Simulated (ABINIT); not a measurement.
# AgBr (Bromargyrite): Bethe-Salpeter spectra with ABINIT, part 3 of 3

Aim: follow the lowest exciton of AgBr (Bromargyrite) as the mesh is refined.

ABINIT 10.8.3; PBE and many-body steps on it, plane waves. Known limits of the many-body steps: not at the basis limit; d shell near the gap, gap tends to lie low; no spin-orbit coupling; coarse k mesh; bindings not settled in the k mesh.

So far. Step 9 (k mesh (6×6×6)): The lowest state lies at 3.382 eV, 0.314 eV under the direct gap. Step 10 (Empty states on the mesh, 8×8×8 mesh, 25 bands): On this mesh the gap is 0.676 eV.

## 11. k mesh (8×8×8)

This step: Bethe-Salpeter equation on PBE with a scissors shift, plane waves, norm-conserving pseudopotentials.

run.abi reads:

```
acell 3*1.0 Angstrom
rprim 
  0.000000000000 2.887250000000 2.887250000000
  2.887250000000 0.000000000000 2.887250000000
  2.887250000000 2.887250000000 0.000000000000
ntypat 2
znucl 47 35
natom 2
typat 1 2
xred 
  0.000000000000 0.000000000000 0.000000000000
  0.500000000000 0.500000000000 0.500000000000
pp_dirpath "pseudos"
pseudos "Ag.upf, Br.upf"
ecut 37
ngkpt 8 8 8
nshiftk 1
shiftk 0 0 0
kptopt 1
chksymbreak 0
istwfk *1
occopt 1
irdwfk 1
optdriver 99
bs_calctype 1
mbpt_sciss 1.152 eV
bs_loband 11
nband 14
bs_exchange_term 1
bs_coulomb_term 21
bs_coupling 0
bs_algorithm 1
bs_freq_mesh 0 7 0.05 eV
zcut 0.1 eV
ecuteps 3
ecutwfn 18.5
inclvkb 2
mdf_epsinf 6.05
irdden 1
indata_prefix "in"
outdata_prefix "out"
tmpdata_prefix "tmp"
```

Run with:

```console
$ OMP_NUM_THREADS=1 mpirun -n 8 abinit run.abi > log
```

Numbers of over 12 decimals in the logs are rounded to 6 here.

The log of the run:

```text
.Version 10.8.3 of ABINIT. v10.8.2 released Aug 2026.

 Symmetries : space group Fm -3 m (#225); Bravais cF (face-center cubic)
[... echo of the input left out ...]
== DATASET  1 ==================================================================
-   mpi_nproc: 8, omp_nthreads: 1 (-1 if OMP is not activated)

--- !DatasetInfo
iteration_state: {dtset: 1, }
dimensions: {natom: 2, nkpt: 29, mband: 14, nsppol: 1, nspinor: 1, nspden: 1, mpw: 1254, }
cutoff_energies: {ecut:  18.5, pawecutdg:  -1.0, }
[...]
Writing KS-RPA macroscopic dielectric function without local fields to file: out_RPA_NLF_MDF
 Writing GW-RPA macroscopic dielectric function without local fields to file: out_GW_NLF_MDF
 Writing EXC Macroscopic dielectric function to file: out_EXC_MDF

== END DATASET(S) ==============================================================
================================================================================

 -outvars: echo values of variables after computation  --------
           etotal      0.0000000000E+00
            nband          14
             nkpt          29
          spgroup         225
 [... the other variables as echoed above ...]

 Calculation completed.
```

Run time: 40 s. Hardware: 8 MPI ranks of Arm Neoverse V2, shared host; peak memory 1 GiB.

This step gave:

* direct gap of the transition levels: 3.696 eV
* transitions in the window: 1536
* first strong exciton (over a fiftieth of the strongest listed): 3.456 eV
* lowest state: 3.456 eV
* binding of the lowest state below the direct gap: 0.2400 eV
* Coulomb term of one mesh cell: 0.2322 eV

The binding is 1.0 times the screened Coulomb term of one mesh cell (0.23 eV), so it is not shown settled.

The lowest state lies at 3.456 eV, 0.240 eV under the direct gap.

The window of bands is narrower than in the first exciton run, so this row is not like for like with it.

## 12. Empty states on the mesh, 10×10×10 mesh, 25 bands

This step: DFT, PBE, plane waves, norm-conserving pseudopotentials.

run.abi reads:

```
acell 3*1.0 Angstrom
rprim 
  0.000000000000 2.887250000000 2.887250000000
  2.887250000000 0.000000000000 2.887250000000
  2.887250000000 2.887250000000 0.000000000000
ntypat 2
znucl 47 35
natom 2
typat 1 2
xred 
  0.000000000000 0.000000000000 0.000000000000
  0.500000000000 0.500000000000 0.500000000000
pp_dirpath "pseudos"
pseudos "Ag.upf, Br.upf"
ecut 37
ngkpt 10 10 10
nshiftk 1
shiftk 0 0 0
kptopt 1
chksymbreak 0
iscf -2
irdden 1
istwfk *1
nband 25
nbdbuf 4
tolwfr 1e-09
nstep 60
prtvol 0
indata_prefix "in"
outdata_prefix "out"
tmpdata_prefix "tmp"
```

The log of the run:

```text
.Version 10.8.3 of ABINIT. v10.8.2 released Aug 2026.

 Symmetries : space group Fm -3 m (#225); Bravais cF (face-center cubic)
[... echo of the input left out ...]
== DATASET  1 ==================================================================
-   mpi_nproc: 8, omp_nthreads: 1 (-1 if OMP is not activated)

--- !DatasetInfo
iteration_state: {dtset: 1, }
dimensions: {natom: 2, nkpt: 47, mband: 25, nsppol: 1, nspinor: 1, nspden: 1, mpw: 3519, }
cutoff_energies: {ecut:  37.0, pawecutdg:  -1.0, }
[...]
0.07133    0.07133    0.10269    0.10269    0.10269    0.19618    0.53632    0.53632
   0.53632    0.58355    0.60253    0.60253    0.60253    0.64826    0.64826    0.80769
   1.08446
 prteigrs : prtvol=0 or 1, do not print more k-points.

== END DATASET(S) ==============================================================
================================================================================

 -outvars: echo values of variables after computation  --------
            nband          25
             nkpt          47
          spgroup         225
 [... the other variables as echoed above ...]

 Calculation completed.
```

Elapsed: 9.3 s, on 8 MPI ranks; peak memory 0.6 GiB; 73 s of CPU time.

Numbers from this step:

| Quantity | Value |
| --- | --- |
| gap | 0.6762 eV |
| k of the valence top | 0.5, 0, 0 |
| k of the conduction bottom | 0, 0, 0 |
| least direct gap | 2.544 eV |
| k points computed | 47 |
| lowest point of the top converged band, above the valence top | 11.73 eV |

On this mesh the gap is 0.676 eV.

## 13. k mesh (10×10×10)

This step: Bethe-Salpeter equation on PBE with a scissors shift, plane waves, norm-conserving pseudopotentials.

run.abi: that of step 12 with these lines changed.

```diff
@@ -20,10 +20,21 @@
 chksymbreak 0
-iscf -2
+istwfk *1
+occopt 1
+irdwfk 1
+optdriver 99
+bs_calctype 1
+mbpt_sciss 1.152 eV
+bs_loband 11
+nband 14
+bs_exchange_term 1
+bs_coulomb_term 21
+bs_coupling 0
+bs_algorithm 1
+bs_freq_mesh 0 7 0.05 eV
+zcut 0.1 eV
+ecuteps 3
+ecutwfn 18.5
+inclvkb 2
+mdf_epsinf 6.05
 irdden 1
-istwfk *1
-nband 25
-nbdbuf 4
-tolwfr 1e-09
-nstep 60
-prtvol 0
 indata_prefix "in"
```

The log of the run:

```text
.Version 10.8.3 of ABINIT. v10.8.2 released Aug 2026.

 Symmetries : space group Fm -3 m (#225); Bravais cF (face-center cubic)
[... echo of the input left out ...]
== DATASET  1 ==================================================================
-   mpi_nproc: 8, omp_nthreads: 1 (-1 if OMP is not activated)

--- !DatasetInfo
iteration_state: {dtset: 1, }
dimensions: {natom: 2, nkpt: 47, mband: 14, nsppol: 1, nspinor: 1, nspden: 1, mpw: 1258, }
cutoff_energies: {ecut:  18.5, pawecutdg:  -1.0, }
[...]
Writing KS-RPA macroscopic dielectric function without local fields to file: out_RPA_NLF_MDF
 Writing GW-RPA macroscopic dielectric function without local fields to file: out_GW_NLF_MDF
 Writing EXC Macroscopic dielectric function to file: out_EXC_MDF

== END DATASET(S) ==============================================================
================================================================================

 -outvars: echo values of variables after computation  --------
           etotal      0.0000000000E+00
            nband          14
             nkpt          47
          spgroup         225
 [... the other variables as echoed above ...]

 Calculation completed.
```

Wall time 3 min (8 MPI ranks); peak memory 1.4 GiB; 24 min of CPU time.

This step gave:

- direct gap of the transition levels: 3.696 eV
- transitions in the window: 3000
- first strong exciton (over a fiftieth of the strongest listed): 3.500 eV
- lowest state: 3.500 eV
- binding of the lowest state below the direct gap: 0.1954 eV
- Coulomb term of one mesh cell: 0.1857 eV

The binding is 1.1 times the screened Coulomb term of one mesh cell (0.19 eV), so it is not shown settled.

The lowest state lies at 3.500 eV, 0.195 eV under the direct gap.

The window of bands is narrower than in the first exciton run, so this row is not like for like with it.

## 14. Empty states on the mesh, 12×12×12 mesh, 25 bands

This step: DFT, PBE, plane waves, norm-conserving pseudopotentials.

run.abi reads:

```
acell 3*1.0 Angstrom
rprim 
  0.000000000000 2.887250000000 2.887250000000
  2.887250000000 0.000000000000 2.887250000000
  2.887250000000 2.887250000000 0.000000000000
ntypat 2
znucl 47 35
natom 2
typat 1 2
xred 
  0.000000000000 0.000000000000 0.000000000000
  0.500000000000 0.500000000000 0.500000000000
pp_dirpath "pseudos"
pseudos "Ag.upf, Br.upf"
ecut 37
ngkpt 12 12 12
nshiftk 1
shiftk 0 0 0
kptopt 1
chksymbreak 0
iscf -2
irdden 1
istwfk *1
nband 25
nbdbuf 4
tolwfr 1e-09
nstep 60
prtvol 0
indata_prefix "in"
outdata_prefix "out"
tmpdata_prefix "tmp"
```

The log of the run:

```text
.Version 10.8.3 of ABINIT. v10.8.2 released Aug 2026.

 Symmetries : space group Fm -3 m (#225); Bravais cF (face-center cubic)
[... echo of the input left out ...]
== DATASET  1 ==================================================================
-   mpi_nproc: 8, omp_nthreads: 1 (-1 if OMP is not activated)

--- !DatasetInfo
iteration_state: {dtset: 1, }
dimensions: {natom: 2, nkpt: 72, mband: 25, nsppol: 1, nspinor: 1, nspden: 1, mpw: 3523, }
cutoff_energies: {ecut:  37.0, pawecutdg:  -1.0, }
[...]
0.07133    0.07133    0.10269    0.10269    0.10269    0.19618    0.53632    0.53632
   0.53632    0.58355    0.60253    0.60253    0.60253    0.64826    0.64826    0.80769
   1.08446
 prteigrs : prtvol=0 or 1, do not print more k-points.

== END DATASET(S) ==============================================================
================================================================================

 -outvars: echo values of variables after computation  --------
            nband          25
             nkpt          72
          spgroup         225
 [... the other variables as echoed above ...]

 Calculation completed.
```

Elapsed: 13 s, on 8 MPI ranks; peak memory 0.64 GiB.

This step gave:

| Item | Value |
| --- | --- |
| gap | 0.6762 eV |
| k of the valence top | 0.5, 0, 0 |
| k of the conduction bottom | 0, 0, 0 |
| least direct gap | 2.544 eV |
| k points computed | 72 |
| lowest point of the top converged band, above the valence top | 11.73 eV |

On this mesh the gap is 0.676 eV.

## 15. k mesh (12×12×12)

This step: Bethe-Salpeter equation on PBE with a scissors shift, plane waves, norm-conserving pseudopotentials.

run.abi: that of step 14 with these lines changed.

```diff
@@ -20,10 +20,21 @@
 chksymbreak 0
-iscf -2
+istwfk *1
+occopt 1
+irdwfk 1
+optdriver 99
+bs_calctype 1
+mbpt_sciss 1.152 eV
+bs_loband 11
+nband 14
+bs_exchange_term 1
+bs_coulomb_term 21
+bs_coupling 0
+bs_algorithm 1
+bs_freq_mesh 0 7 0.05 eV
+zcut 0.1 eV
+ecuteps 3
+ecutwfn 18.5
+inclvkb 2
+mdf_epsinf 6.05
 irdden 1
-istwfk *1
-nband 25
-nbdbuf 4
-tolwfr 1e-09
-nstep 60
-prtvol 0
 indata_prefix "in"
```

The log of the run:

```text
.Version 10.8.3 of ABINIT. v10.8.2 released Aug 2026.

 Symmetries : space group Fm -3 m (#225); Bravais cF (face-center cubic)
[... echo of the input left out ...]
== DATASET  1 ==================================================================
-   mpi_nproc: 8, omp_nthreads: 1 (-1 if OMP is not activated)

--- !DatasetInfo
iteration_state: {dtset: 1, }
dimensions: {natom: 2, nkpt: 72, mband: 14, nsppol: 1, nspinor: 1, nspden: 1, mpw: 1258, }
cutoff_energies: {ecut:  18.5, pawecutdg:  -1.0, }
[...]
Writing KS-RPA macroscopic dielectric function without local fields to file: out_RPA_NLF_MDF
 Writing GW-RPA macroscopic dielectric function without local fields to file: out_GW_NLF_MDF
 Writing EXC Macroscopic dielectric function to file: out_EXC_MDF

== END DATASET(S) ==============================================================
================================================================================

 -outvars: echo values of variables after computation  --------
           etotal      0.0000000000E+00
            nband          14
             nkpt          72
          spgroup         225
 [... the other variables as echoed above ...]

 Calculation completed.
```

It took 12 min on 8 MPI ranks; peak memory 2.3 GiB; 1.6 h of CPU time.

Numbers from this step:

- direct gap of the transition levels: 3.696 eV
- transitions in the window: 5184
- first strong exciton (over a fiftieth of the strongest listed): 3.530 eV
- lowest state: 3.530 eV
- binding of the lowest state below the direct gap: 0.1662 eV
- Coulomb term of one mesh cell: 0.1548 eV

The binding is 1.1 times the screened Coulomb term of one mesh cell (0.15 eV), so it is not shown settled.

The lowest state lies at 3.530 eV, 0.166 eV under the direct gap.

The ε₂ has structure finer than the step of the table below, so its rows give means over 0.2 eV, whole bins alone (the curve runs from 0 to 6.95 eV). Peaks (eV: height): BSE 4.15: 5.36, 5.15: 10.7; no electron-hole interaction 5.60: 11.4; Kohn-Sham, no shift 4.45: 11.4.

Mean over the three Cartesian directions of q; broadening 0.1 eV; transition window only. Limits: finite bands, cutoff and mesh; d shell near the gap, gap tends to lie low; no spin-orbit coupling; exciton not shown settled in the k mesh. ε₂ against photon energy; means over each step:

| photon energy (eV) | BSE | no electron-hole interaction | Kohn-Sham, no shift |
| --- | --- | --- | --- |
| 0.2 | 0.00420 | 0.00309 | 0.00675 |
| 0.4 | 0.00850 | 0.00620 | 0.0138 |
| 0.6 | 0.0130 | 0.00950 | 0.0213 |
| 0.8 | 0.0179 | 0.0130 | 0.0296 |
| 1.0 | 0.0232 | 0.0167 | 0.0392 |
| 1.2 | 0.0292 | 0.0208 | 0.0506 |
| 1.4 | 0.0361 | 0.0254 | 0.0649 |
| 1.6 | 0.0443 | 0.0306 | 0.0836 |
| 1.8 | 0.0541 | 0.0367 | 0.110 |
| 2.0 | 0.0664 | 0.0439 | 0.151 |
| 2.2 | 0.0824 | 0.0526 | 0.228 |
| 2.4 | 0.104 | 0.0636 | 0.465 |
| 2.6 | 0.135 | 0.0779 | 1.16 |
| 2.8 | 0.182 | 0.0972 | 1.92 |
| 3.0 | 0.267 | 0.125 | 1.98 |
| 3.2 | 0.463 | 0.171 | 3.30 |
| 3.4 | 1.27 | 0.266 | 2.73 |
| 3.6 | 3.25 | 0.595 | 4.45 |
| 3.8 | 3.50 | 1.41 | 4.87 |
| 4.0 | 4.00 | 1.90 | 7.84 |
| 4.2 | 4.72 | 2.24 | 9.77 |
| 4.4 | 4.38 | 3.34 | 11.0 |
| 4.6 | 6.40 | 2.86 | 9.56 |
| 4.8 | 7.45 | 4.73 | 9.11 |
| 5.0 | 9.97 | 5.34 | 5.99 |
| 5.2 | 9.90 | 8.39 | 3.95 |
| 5.4 | 7.98 | 10.1 | 2.54 |
| 5.6 | 6.39 | 11.0 | 1.71 |
| 5.8 | 5.56 | 9.27 | 1.64 |
| 6.0 | 3.19 | 8.78 | 1.32 |
| 6.2 | 2.37 | 5.11 | 1.14 |
| 6.4 | 1.71 | 3.80 | 0.621 |
| 6.6 | 1.43 | 2.14 | 0.551 |
| 6.8 | 1.31 | 1.75 | 0.419 |

The window of bands is narrower than in the first exciton run, so this row is not like for like with it.

## 16. Triplet (no exchange term)

run.abi: that of step 15 with these lines changed.

```diff
@@ -15,3 +15,3 @@
 ecut 37
-ngkpt 12 12 12
+ngkpt 4 4 4
 nshiftk 1
@@ -27,5 +27,5 @@
 bs_loband 11
-nband 14
-bs_exchange_term 1
-bs_coulomb_term 21
+nband 15
+bs_exchange_term 0
+bs_coulomb_term 11
 bs_coupling 0
@@ -37,4 +37,3 @@
 inclvkb 2
-mdf_epsinf 6.05
-irdden 1
+irdscr 1
 indata_prefix "in"
```

The log of the run:

```text
.Version 10.8.3 of ABINIT. v10.8.2 released Aug 2026.

 Symmetries : space group Fm -3 m (#225); Bravais cF (face-center cubic)
[... echo of the input left out ...]
== DATASET  1 ==================================================================
-   mpi_nproc: 8, omp_nthreads: 1 (-1 if OMP is not activated)

--- !DatasetInfo
iteration_state: {dtset: 1, }
dimensions: {natom: 2, nkpt: 8, mband: 15, nsppol: 1, nspinor: 1, nspden: 1, mpw: 1243, }
cutoff_energies: {ecut:  18.5, pawecutdg:  -1.0, }
[...]
Writing KS-RPA macroscopic dielectric function without local fields to file: out_RPA_NLF_MDF
 Writing GW-RPA macroscopic dielectric function without local fields to file: out_GW_NLF_MDF
 Writing EXC Macroscopic dielectric function to file: out_EXC_MDF

== END DATASET(S) ==============================================================
================================================================================

 -outvars: echo values of variables after computation  --------
           etotal      0.0000000000E+00
            nband          15
             nkpt           8
          spgroup         225
 [... the other variables as echoed above ...]

 Calculation completed.
```

The job ended after 4 s (8 MPI ranks; peak memory 0.63 GiB).

The lowest triplet lies at 3.275 eV; without spin-orbit coupling triplets are dark, so no spectrum is read.

## 17. The runs together

Times are wall times on 8 MPI ranks of Arm Neoverse V2, shared host, good to a factor of about two.

```
                       run      mesh  transitions  broadening (eV)  direct gap (eV)  lowest state (eV)  binding (eV)  mesh cell's term (eV)  tallest peak (eV)  height    time
                  excitons     4×4×4          384              0.1            3.696              3.289         0.407                  0.418               4.25    23.8   3.9 s
           model screening     4×4×4          192              0.1            3.696              3.246         0.450                  0.464               4.25    21.8   2.6 s
            k mesh (6×6×6)     6×6×6          648              0.1            3.696              3.382         0.314                  0.310               5.00    11.7   7.9 s
            k mesh (8×8×8)     8×8×8         1536              0.1            3.696              3.456         0.240                  0.232               5.00    10.3    40 s
         k mesh (10×10×10)  10×10×10         3000              0.1            3.696              3.500         0.195                  0.186               5.25    11.3   3 min
         k mesh (12×12×12)  12×12×12         5184              0.1            3.696              3.530         0.166                  0.155               5.15    10.7  12 min
triplet (no exchange term)     4×4×4          384              0.1            3.696              3.275         0.421                  0.418                  -       -     4 s
```

## 18. Results

```json
{
 "excitons": "lowest state 3.289 eV (not settled in the k mesh)",
 "model screening": "lowest state 3.246 eV (not settled in the k mesh)",
 "k mesh (6×6×6)": "lowest state 3.382 eV (not settled in the k mesh)",
 "k mesh (8×8×8)": "lowest state 3.456 eV (not settled in the k mesh)",
 "k mesh (10×10×10)": "lowest state 3.500 eV (not settled in the k mesh)",
 "k mesh (12×12×12)": "lowest state 3.530 eV (not settled in the k mesh)",
 "triplet (no exchange term)": "lowest state 3.275 eV (not settled in the k mesh)"
}
```

In words: On the 4×4×4 mesh the lowest exciton lies at 3.289 eV, 0.407 eV below the direct gap; one cell of the mesh carries a screened Coulomb term of 0.42 eV, so this binding is not shown settled. Between the two densest meshes the binding falls by 0.95 of the fall in the mesh cell's term (the screened Coulomb energy of a charge repeated on the supercell that the mesh stands for). The binding is still 1.1 times that term, so the mesh does not resolve the exciton and no limit can be drawn. Model screening, against «excitons (4×4×4)»: the lowest state moves by −0.042 eV (keys changed: nband, bs_coulomb_term, irdscr, mdf_epsinf and irdden). k mesh (6×6×6), against «model screening (4×4×4)»: the lowest state moves by +0.136 eV (keys changed: ngkpt). k mesh (8×8×8), against «k mesh (6×6×6)»: the lowest state moves by +0.074 eV (keys changed: ngkpt). k mesh (10×10×10), against «k mesh (8×8×8)»: the lowest state moves by +0.045 eV (keys changed: ngkpt). k mesh (12×12×12), against «k mesh (10×10×10)»: the lowest state moves by +0.029 eV (keys changed: ngkpt). Triplet (no exchange term), against «excitons (4×4×4)»: the lowest state moves by −0.014 eV (keys changed: bs_exchange_term). Triplets are dark. A rigid shift treats all transitions alike. In the G0W0 table the openings from the upper filled bands to the empty bands at the same k run from +0.78 to +1.44 eV (median +1.31), where the shift is +1.15 eV, so peaks stand off by such differences. Lines within a few meV of each other can be one level split by numerical noise, or distinct levels. Screening is static and electronic alone, and only transitions inside the band window count. The 4×4×4 mesh is coarse for this cell, which bears on the long-range parts of exchange and screening. A d shell, filled or nearly so, lies near the gap. One-shot GW converges very slowly in bands there, not always from below, and on a semilocal start the gap tends to come out low; starts rich in exact exchange can overshoot instead. The many-body steps are scalar-relativistic: spin-orbit coupling is not in them.

[Paths, hosts, dates, memory and timing lines, banners, echoed tables and standing remarks are left out of the program output.]

[Logs are printed without paths, hosts, clocks, repeated set-up lines and the standing remarks that a program may print on its own settings, such as how far it seeks lower states.]

[Runs of the session that timed out or met a known fault of the program may be left out.]

[Hosts, paths, dates, database ids (printed as entryN), source tags and the programs' standing remarks are cut or masked in the printed files.]

[G0W0 gaps are taken among the corrected bands and points alone; a level outside them can change the order at an edge.]

[Where the unnamed code stands beside ABINIT at settings called matched, ABINIT's density can come from a denser mesh and the files from another edition; pairs whose starting gaps differed by over 0.03 eV were left out, so agreement reads better than it is.]
